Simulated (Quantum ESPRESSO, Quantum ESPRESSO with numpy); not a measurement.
# SrO: band edges, effective masses and transport, part 4 of 4

Wanted: the gap, valleys, effective masses and constant-relaxation-time transport of SrO.

Quantum ESPRESSO 7.5; DFT PBE, scalar-relativistic, plane waves, PseudoDojo norm-conserving pseudopotentials, table sr-pbe-0.4.1-standard.

So far, gap on the ground-state mesh (eV): step 2 (a first look on a coarse mesh) 3.32; step 3 (ground state) 3.32.

The database entry behind the starting cell differs from later determinations by our own check (about 0.5 % short), so it need not match the best structure at ambient conditions.

## 6. Boltzmann transport at constant relaxation time

Boltzmann transport with one relaxation time: doping only moves the chemical potential, and τ drops out of the Seebeck and Hall coefficients.

This step: DFT PBE, scalar-relativistic, plane waves, PseudoDojo norm-conserving pseudopotentials, table sr-pbe-0.4.1-standard (Quantum ESPRESSO with numpy post-processing).

Numbers from this step:

* hole density-of-states mass at 300 K: 4.65 m_e, all valleys
* electron density-of-states mass at 300 K: 1.21 m_e, all valleys; rough where light
* gap used: 3.320 eV

Rigid bands, constant relaxation time; rows that the mesh does not resolve are left out; x, y and z agree. Transport, by row, the first 40 of 48 rows:

```csv
T (K),"doping (cm^-3, + holes)",mu - E_VBM (eV),S x (uV/K),sigma/tau x (1/(Ω m s)),kappa_e/tau x (W/(m K s)),S² sigma/tau x (W/(m K² s)),"R_H, B along z (cm³/C)",Lorenz number (1e-8 V²/K²),conductivity mass (m_e),minority/majority carriers,mean S with tau ~ 1/DOS (uV/K)
300,-1.00e21,3.612,-37.1,5.15e19,3.68e14,7.08e10,-0.00574,2.38,0.547,5.20e-62,-23.8
300,-3.00e20,3.449,-77.6,1.59e19,1.07e14,9.59e10,-0.0191,2.23,0.531,9.60e-59,-53.4
300,-1.00e20,3.374,-141,5.39e18,3.29e13,1.07e11,-0.0573,2.03,0.523,5.30e-57,-107.4
300,-3.00e19,3.325,-231.4,1.62e18,9.26e12,8.68e10,-0.191,1.9,0.522,1.20e-55,-191.2
300,-1.00e19,3.291,-322,5.40e17,3.01e12,5.60e10,-0.573,1.86,0.522,1.30e-54,-278.9
300,-3.00e18,3.258,-424.2,1.62e17,8.96e11,2.92e10,-1.91,1.84,0.522,1.60e-53,-380
300,-1.00e18,3.229,-518.5,5.40e16,2.98e11,1.45e10,-5.73,1.84,0.522,1.40e-52,-473.9
300,-1.00e17,3.169,-716.7,5.40e15,2.98e10,2.77e9,-57.3,1.84,0.522,1.40e-50,-672
300,1.00e17,0.2024,929.7,2.11e15,1.55e10,1.83e9,44.1,2.44,1.33,1.40e-50,835.9
300,1.00e18,0.1429,731.3,2.11e16,1.55e11,1.13e10,4.41,2.44,1.33,1.40e-52,637.5
300,3.00e18,0.1144,636.8,6.34e16,4.64e11,2.57e10,1.47,2.44,1.33,1.60e-53,543
300,1.00e19,0.0831,533.4,2.11e17,1.55e12,6.01e10,0.441,2.44,1.33,1.40e-54,439.6
300,3.00e19,0.0542,439.8,6.34e17,4.65e12,1.23e11,0.146,2.44,1.33,1.60e-55,345.9
300,1.00e20,0.0212,339.7,2.11e18,1.55e13,2.43e11,0.0435,2.45,1.34,1.30e-56,245.4
300,3.00e20,-0.0121,255,6.27e18,4.64e13,4.08e11,0.0142,2.47,1.35,1.20e-57,158.7
300,1.00e21,-0.0566,179.2,2.04e19,1.47e14,6.54e11,0.00417,2.4,1.38,6.40e-59,80.8
600,-1.00e21,3.605,-71.7,5.13e19,6.91e14,2.63e11,-0.00574,2.24,0.549,5.80e-31,-48
600,-3.00e20,3.433,-138,1.58e19,1.94e14,3.00e11,-0.0191,2.05,0.536,5.40e-29,-103.5
600,-1.00e20,3.341,-218.4,5.31e18,6.14e13,2.53e11,-0.0573,1.93,0.53,9.70e-28,-177.9
600,-3.00e19,3.265,-316.7,1.60e18,1.79e13,1.60e11,-0.191,1.87,0.528,1.40e-26,-273.4
600,-1.00e19,3.205,-409.8,5.34e17,5.93e12,8.96e10,-0.573,1.85,0.528,1.30e-25,-365.5
600,-3.00e18,3.141,-513,1.60e17,1.77e12,4.21e10,-1.91,1.85,0.528,1.50e-24,-468.3
600,-1.00e18,3.084,-607.5,5.34e16,5.91e11,1.97e10,-5.73,1.84,0.528,1.40e-23,-562.7
600,-1.00e17,2.965,-805.8,5.34e15,5.91e10,3.47e9,-57.3,1.84,0.528,1.40e-21,-761
600,1.00e17,0.4819,1057,1.90e15,2.15e10,2.13e9,41.9,1.88,1.48,1.40e-21,958.8
600,1.00e18,0.3628,858.7,1.90e16,2.15e11,1.40e10,4.19,1.88,1.48,1.40e-23,760.4
600,3.00e18,0.306,764,5.71e16,6.44e11,3.33e10,1.4,1.88,1.48,1.50e-24,665.8
600,1.00e19,0.2437,660.4,1.90e17,2.15e12,8.30e10,0.418,1.88,1.48,1.40e-25,562.1
600,3.00e19,0.1867,565.9,5.71e17,6.43e12,1.83e11,0.139,1.88,1.48,1.50e-26,467.9
600,1.00e20,0.1237,462.9,1.90e18,2.13e13,4.07e11,0.0418,1.87,1.48,1.40e-27,365.6
600,3.00e20,0.0649,370.3,5.68e18,6.33e13,7.78e11,0.0139,1.86,1.49,1.50e-28,275
600,1.00e21,-0.0039,272.5,1.87e19,2.04e14,1.39e12,0.00414,1.82,1.51,1.20e-29,184.6
900,-1.00e21,3.593,-102.3,5.10e19,9.79e14,5.33e11,-0.00575,2.13,0.553,2.00e-20,-71.4
900,-3.00e20,3.405,-181.7,1.56e19,2.76e14,5.16e11,-0.0191,1.97,0.541,7.40e-19,-142.5
900,-1.00e20,3.29,-268,5.25e18,8.92e13,3.77e11,-0.0574,1.89,0.537,9.80e-18,-224.9
900,-3.00e19,3.187,-368.6,1.58e18,2.64e13,2.15e11,-0.191,1.86,0.535,1.20e-16,-323.9
900,-1.00e19,3.098,-462.4,5.27e17,8.76e12,1.13e11,-0.574,1.85,0.535,1.20e-15,-417.2
900,-3.00e18,3.004,-565.8,1.58e17,2.62e12,5.06e10,-1.91,1.85,0.535,1.30e-14,-520.4
900,-1.00e18,2.918,-660.4,5.27e16,8.74e11,2.30e10,-5.74,1.84,0.535,1.20e-13,-614.9
900,-1.00e17,2.74,-858.8,5.27e15,8.74e10,3.89e9,-57.4,1.84,0.535,1.20e-11,-813.3
```

Mean of the diagonal. Table of Seebeck coefficient by p-type doping:

```csv
p-type doping (cm^-3),300 K (μV/K),600 K (μV/K),900 K (μV/K)
1.0e17,930,1057,1111
1.0e18,731,859,912
3.0e18,637,764,818
1.0e19,533,660,714
3.0e19,440,566,619
1.0e20,340,463,516
3.0e20,255,370,422
1.0e21,179,272,320
```

The density of states has structure finer than the step of the table below, so its rows give means over 0.2 eV, whole bins alone (the curve runs from -1.5 to 4.78 eV). Peaks (eV: height): -0.46: 7.61.

The density of states by energy, zero at the valence-band maximum; means over each step:

```csv
energy (eV),density of states (states/eV/cell)
-1.4,2.28
-1.2,1.94
-1.0,4.22
-0.8,4.44
-0.6,4.81
-0.4,5.62
-0.2,3.10
0.0,0.321
0.2,0
0.4,0
0.6,0
0.8,0
1.0,0
1.2,0
1.4,0
1.6,0
1.8,0
2.0,0
2.2,0
2.4,0
2.6,0
2.8,0
3.0,0
3.2,0
3.4,0.0798
3.6,0.172
3.8,0.234
4.0,0.295
4.2,0.360
4.4,0.436
4.6,0.506
```

Settings: bands on 22×22×22 points, 2036 star functions (5 a point), sums on 120×120×120; no shift of the gap.

The thermal density-of-states mass of electrons, 1.2 mₑ, agrees with 1.2 mₑ from the curvature and the valley count.

## 7. What came out

| Quantity | Value |
| --- | --- |
| gap | 3.320 eV, indirect |
| valence-band maximum | Γ |
| conduction-band minimum | X |
| electron masses (mₑ) | 0.398, 0.398, 1.22 |
| electron valleys | 3 |
| hole masses along [100], from the top branch down (mₑ) | 4.28, 4.28, 0.327 |
| hole masses along [111], from the top branch down (mₑ) | 1.28, 1.28, 0.512 |
| Seebeck coefficient at 300 K, n-type 1e19 cm⁻³ (x, y, z) | -322, -322, -322 µV/K |
| Seebeck coefficient at 300 K, p-type 1e19 cm⁻³ (x, y, z) | 533, 533, 533 µV/K |

What this shows: SrO has an indirect gap of 3.32 eV at this level, from Γ to X, with conductivity masses of 0.51 mₑ (from the curvature) for electrons and 1.3 mₑ (thermal average) for holes. The conduction valley is strongly anisotropic: its heaviest mass is 3.1 times its lightest. The valence top is 3-fold degenerate, so holes have several branches whose masses depend on direction. Spin–orbit coupling, left out here, would split a branch off, which lowers the hole density of states and the p-type Seebeck coefficient. At 1e20 cm⁻³ and 300 K the power factor over τ is larger for holes, by a factor of 2.3; equal relaxation times are assumed, which favours heavy bands. Between 1e17 and 1e18 cm⁻³ the Seebeck coefficient of holes falls by 198 µV/K, the (k/e) ln 10 = 198 µV/K a decade of a non-degenerate gas. At 300 K and 1e18 cm⁻³ the holes give a Lorenz number of 2.44e-8 V²/K², against 1.86e-8 for one parabolic band: non-parabolic or further bands raise it, and so does an edge that the interpolation resolves poorly, so the value is rough. Semilocal functionals usually give gaps that are too small, and light masses that are too light along with them. Spin–orbit coupling is left out, which can shift and split bands of the heavier elements.

Wall times in the study that this comes from, which may hold more runs than are used here (Quantum ESPRESSO's pw.x, PBE, SrO, 2 atoms, cutoff 84 Ry), all on 4 MPI ranks of Intel Xeon 6975P-C (Granite Rapids), shared host:

| run | k-mesh | dense mesh | wall time |
| --- | --- | --- | --- |
| SCF | 6×6×6 | – | 2.5 s |
| SCF | 8×8×8 | – | 4.8 s |
| states at fixed density | 22×22×22 | 22×22×22 | 22 s |
| bands at fixed density | – | – | 16 s |

Each time is that of one step. Some steps read the files of earlier runs, which need not all be listed here.

[Launcher and loader lines and one remark on files are left out of these logs.]

[Logs are printed without paths, hosts, clocks, repeated set-up lines and the standing remarks that a program may print on its own settings, such as how far it seeks lower states.]

[Hosts, paths, dates, database ids (printed as entryN), source tags and the programs' standing remarks are cut or masked in the printed files.]
